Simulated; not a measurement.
# How many bands does the GW gap of SrZrO3 (P4mm) need?

Aim: see how the G0W0 gap of SrZrO3 (P4mm) on LDA moves with empty bands and screening cutoff, and what each rung costs.

Main program and level: unnamed code; G0W0 on LDA, plane waves, PAW; PAW set soft_1.

This is a report of a sequence of runs, with most program output left out.

### 1. The structure

It takes space group P4mm (No. 99, tetragonal). Conventional cell: a = 4.177 Å, b = 4.177 Å, c = 4.275 Å, α = 90.00°, β = 90.00°, γ = 90.00°. Sr has 12 O at 2.68 to 3.34 Å nearest. Nearest to Zr lie 6 O at 2.03 to 2.25 Å. O has 2 Zr at 2.03 to 2.25 Å and 4 Sr at 2.97 Å nearest. Nearest to O lie 2 Zr at 2.10 Å and 4 Sr at 2.68 to 3.34 Å. Farther neighbours and most contacts between anions are not listed.

The cell and positions are those that the Materials Project relaxed with its own functionals (PBE, PBE+U or r2SCAN), kept fixed.

### 2. 97 empty bands, screening to 69 eV

Now the one-shot GW correction: screening in the RPA, then the self-energy of the levels asked for. This step takes PAW set soft_1 files.

input.yaml reads:

```yaml
crystal:
  lattice:
    - [4.176861, 0.0, 0.0]
    - [0.0, 4.176861, 0.0]
    - [0.0, 0.0, 4.274988]
  atoms:
    - { symbol: Sr, position: [0.5, 0.5, 0.558984] }
    - { symbol: Zr, position: [0.0, 0.0, 0.004599] }
    - { symbol: O, position: [0.0, 0.0, 0.479002] }
    - { symbol: O, position: [0.5, 0.0, 0.950708] }
    - { symbol: O, position: [0.0, 0.5, 0.950708] }
kpoints:
  mp_grid: { grid: [4, 4, 4] }
hamiltonian:
  xc: lda
  pseudopotentials: { kind: paw, paw: { folder: soft_1 }, xc_functional: pbe }
scf:
  occupations: { method: fixed }
gw:
  n_empty_bands: 97
  ecut_chi: 69
  qp_bands: [v2, c2]
  qp_kpoints: band_edges
  screening: { model: contour_deformation }
```

Started as:

```bash
$ dft run input.yaml --threads 3 --pin off --max-ram 92160MiB --backend cuda --events-out ev --progress --plain --runs-dir out --devices 1 --max-vram 13GiB
```

The job ended after 18 s (1 × NVIDIA H100 80GB HBM3 (shared by 6 runs) with 3 threads of AMD EPYC 7R13 (Zen 3), shared host; peak memory 1.1 GiB; 22 s of CPU time).

Numbers from this step:

```
bands summed                                 : 117
RPA ε∞ on this mesh (eigenvalues)            : 4.445, 4.447, 4.447
plane waves in the screening matrix          : 93
q-points in the mesh                         : 64
G0W0 gap on the mesh                         : 4.958 eV
k of the valence top                         : 0, -0.5, -0.5
k of the conduction bottom                   : 0, 0, 0
starting gap on the mesh                     : 3.220 eV
Z at the valence top                         : 0.7489
Z at the conduction bottom                   : 0.8118
least direct G0W0 gap on the computed points : 5.311 eV
```

The gap on the mesh goes from 3.22 eV to 4.96 eV, a correction of +1.74 eV. Between the two edge states, bare exchange in place of the xc potential would open the gap by 11.02 eV, and correlation takes back 9.28 eV.

### 3. 274 empty bands, screening to 138 eV

Another rung: the empty bands reach about as high as the screening cutoff, so the two stay in balance.

Changes to input.yaml since step 2:

```diff
@@ -19,4 +19,4 @@
 gw:
-  n_empty_bands: 97
-  ecut_chi: 69
+  n_empty_bands: 274
+  ecut_chi: 138
   qp_bands: [v2, c2]
```

The job ended after 29 s (1 × NVIDIA H100 80GB HBM3 (shared by 6 runs) with 3 threads; peak memory 1.4 GiB).

This step gave:

```yaml
bands_summed: 294
rpa_eps_infinity_on_this_mesh_eigenvalues: 4.396, 4.405, 4.405
plane_waves_in_the_screening_matrix: 257
q_points_in_the_mesh: 64
g0w0_gap_on_the_mesh: 4.984 eV
k_of_the_valence_top: 0, -0.5, -0.5
k_of_the_conduction_bottom: 0, 0, 0
starting_gap_on_the_mesh: 3.220 eV
z_at_the_valence_top: 0.7413
z_at_the_conduction_bottom: 0.8089
least_direct_g0w0_gap_on_the_computed_points: 5.382 eV
```

Against the run with 4×4×4 mesh, 97 empty bands, screening to 69 eV, PAW set soft_1 files, the gap moves by +0.03 eV.

### 4. 590 empty bands, screening to 230 eV

Changes to input.yaml since step 3:

```diff
@@ -19,4 +19,4 @@
 gw:
-  n_empty_bands: 274
-  ecut_chi: 138
+  n_empty_bands: 590
+  ecut_chi: 230.0
   qp_bands: [v2, c2]
```

The job ended after 57 s (1 × NVIDIA H100 80GB HBM3 (shared by 6 runs) with 3 threads; peak memory 2.5 GiB; 93 s of CPU time).

Numbers from this step:

```yaml
bands_summed: 610
rpa_eps_infinity_on_this_mesh_eigenvalues: 4.379, 4.391, 4.391
plane_waves_in_the_screening_matrix: 603
g0w0_gap_on_the_mesh: 5.071 eV
k_of_the_valence_top: 0, -0.5, -0.5
k_of_the_conduction_bottom: 0, 0, 0
starting_gap_on_the_mesh: 3.220 eV
least_direct_g0w0_gap_on_the_computed_points: 5.494 eV
```

Against the run with 4×4×4 mesh, 274 empty bands, screening to 138 eV, PAW set soft_1 files, the gap moves by +0.09 eV.

### 5. Changing the frequency model: 4×4×4 mesh, 274 empty bands, screening to 138 eV, plasmon pole, PAW set soft_1 files

A plasmon pole stands in for the full frequency dependence of the screening; this run shows what that costs in accuracy. Bands and cutoff differ from the step before, so it is read against an earlier run that matches them.

Changes to input.yaml since step 4:

```diff
@@ -19,6 +19,6 @@
 gw:
-  n_empty_bands: 590
-  ecut_chi: 230.0
+  n_empty_bands: 274
+  ecut_chi: 138
   qp_bands: [v2, c2]
   qp_kpoints: band_edges
-  screening: { model: contour_deformation }
+  screening: { model: godby_needs }
```

The job ended after 27 s (1 × NVIDIA H100 80GB HBM3 (shared by 6 runs) with 3 threads; peak memory 1.6 GiB; 37 s of CPU time).

This step gave:

```yaml
bands_summed: 294
plasmon_pole_fit_frequency: 27.19 eV
rpa_eps_infinity_on_this_mesh_eigenvalues: 4.396, 4.405, 4.405
plane_waves_in_the_screening_matrix: 257
g0w0_gap_on_the_mesh: 4.962 eV
k_of_the_valence_top: 0, -0.5, -0.5
k_of_the_conduction_bottom: 0, 0, 0
starting_gap_on_the_mesh: 3.220 eV
least_direct_g0w0_gap_on_the_computed_points: 5.356 eV
```

Against the run with 4×4×4 mesh, 274 empty bands, screening to 138 eV, PAW set soft_1 files, the gap moves by −0.02 eV.

### 6. Changing the files: 4×4×4 mesh, 274 empty bands, screening to 138 eV, hard PAW files

Other atomic data (hard PAW) test the pseudisation: the cutoff goes from 420 to 930 eV, with the same valence electrons.

This step: G0W0 on LDA, plane waves, PAW.

Changes to input.yaml since step 5:

```diff
@@ -15,3 +15,3 @@
   xc: lda
-  pseudopotentials: { kind: paw, paw: { folder: soft_1 }, xc_functional: pbe }
+  pseudopotentials: { kind: paw, source: dft }
 scf:
@@ -23,2 +23,2 @@
   qp_kpoints: band_edges
-  screening: { model: godby_needs }
+  screening: { model: contour_deformation }
```

It took 45 s on 1 × NVIDIA H100 80GB HBM3 (shared by 6 runs) with 3 threads; peak memory 1.8 GiB.

Numbers from this step:

```yaml
bands_summed: 294
rpa_eps_infinity_on_this_mesh_eigenvalues: 4.398, 4.407, 4.407
plane_waves_in_the_screening_matrix: 257
g0w0_gap_on_the_mesh: 4.995 eV
k_of_the_valence_top: 0, -0.5, -0.5
k_of_the_conduction_bottom: 0, 0, 0
starting_gap_on_the_mesh: 3.212 eV
least_direct_g0w0_gap_on_the_computed_points: 5.394 eV
```

Against the run with 4×4×4 mesh, 274 empty bands, screening to 138 eV, PAW set soft_1 files, the gap moves by +0.011 eV.

### 7. Convergence and cost

Times are wall times on 1 × NVIDIA H100 80GB HBM3 (shared by 6 runs) with 3 threads of AMD EPYC 7R13 (Zen 3), shared host, good to a factor of about two.

| mesh | files | frequency | bands summed | cutoff (eV) | start (eV) | G0W0 (eV) | time | host memory (GiB) |
| --- | --- | --- | --- | --- | --- | --- | --- | --- |
| 4×4×4 | PAW set soft_1 | contour deformation | 117 | 69 | 3.220 | 4.958 | 18 s | 1.1 |
| 4×4×4 | PAW set soft_1 | contour deformation | 294 | 138 | 3.220 | 4.984 | 29 s | 1.4 |
| 4×4×4 | PAW set soft_1 | contour deformation | 610 | 230 | 3.220 | 5.071 | 57 s | 2.5 |
| 4×4×4 | PAW set soft_1 | plasmon pole | 294 | 138 | 3.220 | 4.962 | 27 s | 1.6 |
| 4×4×4 | hard PAW | contour deformation | 294 | 138 | 3.212 | 4.995 | 45 s | 1.8 |

The parts of the quasiparticle energy at the two band edges (eV; QP = start + Σx + Σc − Vxc):

| run | edge | start | Σx | Σc | Vxc | Z | QP |
| --- | --- | --- | --- | --- | --- | --- | --- |
| 117 bands | valence top | 7.98 | -25.34 | 4.65 | -20.48 | 0.75 | 7.77 |
| 117 bands | conduction bottom | 11.20 | -9.52 | -4.63 | -15.68 | 0.81 | 12.73 |
| 294 bands | valence top | 7.98 | -25.34 | 4.34 | -20.48 | 0.74 | 7.46 |
| 294 bands | conduction bottom | 11.20 | -9.52 | -4.91 | -15.68 | 0.81 | 12.45 |
| 610 bands | valence top | 7.98 | -25.34 | 4.13 | -20.48 | 0.74 | 7.26 |
| 610 bands | conduction bottom | 11.20 | -9.52 | -5.03 | -15.68 | 0.81 | 12.33 |

### 8. What came out

```json
{
  "117 bands, 69 eV": "4.958 eV",
  "294 bands, 138 eV": "4.984 eV",
  "610 bands, 230 eV": "5.071 eV",
  "estimated limit in bands and cutoff": "5.15 eV",
  "mesh and start": "4×4×4, LDA"
}
```

What this shows: A line in one over the bands through the two highest rungs gives 5.15 eV, +0.08 eV from the top rung; the pair below gives 5.00 eV, so the estimate is still climbing. The rungs stand 0.19 eV (117 bands), 0.17 eV (294 bands) and 0.08 eV (610 bands) from it. From 117 to 610 bands the gap moves by +0.11 eV while the time grows 3.2-fold. Σc changes by −0.51 eV at the valence top and −0.40 eV at the conduction bottom, so the levels themselves move more than the gap between them. The plasmon-pole model gives −0.02 eV against contour deformation, 1 % of the correction, and saved no time in this program. Hard PAW files move the gap by +0.01 eV at equal bands and cutoff, −0.01 eV of it in the start. The 4×4×4 mesh is coarse for this cell (its supercell is 17 Å along the shortest edge). The RPA ε∞ on it, from the LDA start, is 4.38 and 4.39; such meshes misread the long-range screening, most where the gap is narrow. The many-body steps are scalar-relativistic: spin-orbit coupling is not in them.

[Paths, hosts, dates, memory and timing lines, banners, echoed tables and standing remarks are left out of the program output.]

[Logs are printed without paths, hosts, clocks, repeated set-up lines and the standing remarks that a program may print on its own settings, such as how far it seeks lower states.]

[Runs of the session that timed out or met a known fault of the program may be left out.]

[Cells called generated may have been cut or substituted from an entry of the Crystallography Open Database or the Materials Project.]

[Hosts, paths, dates, database ids (printed as entryN), source tags and the programs' standing remarks are cut or masked in the printed files.]
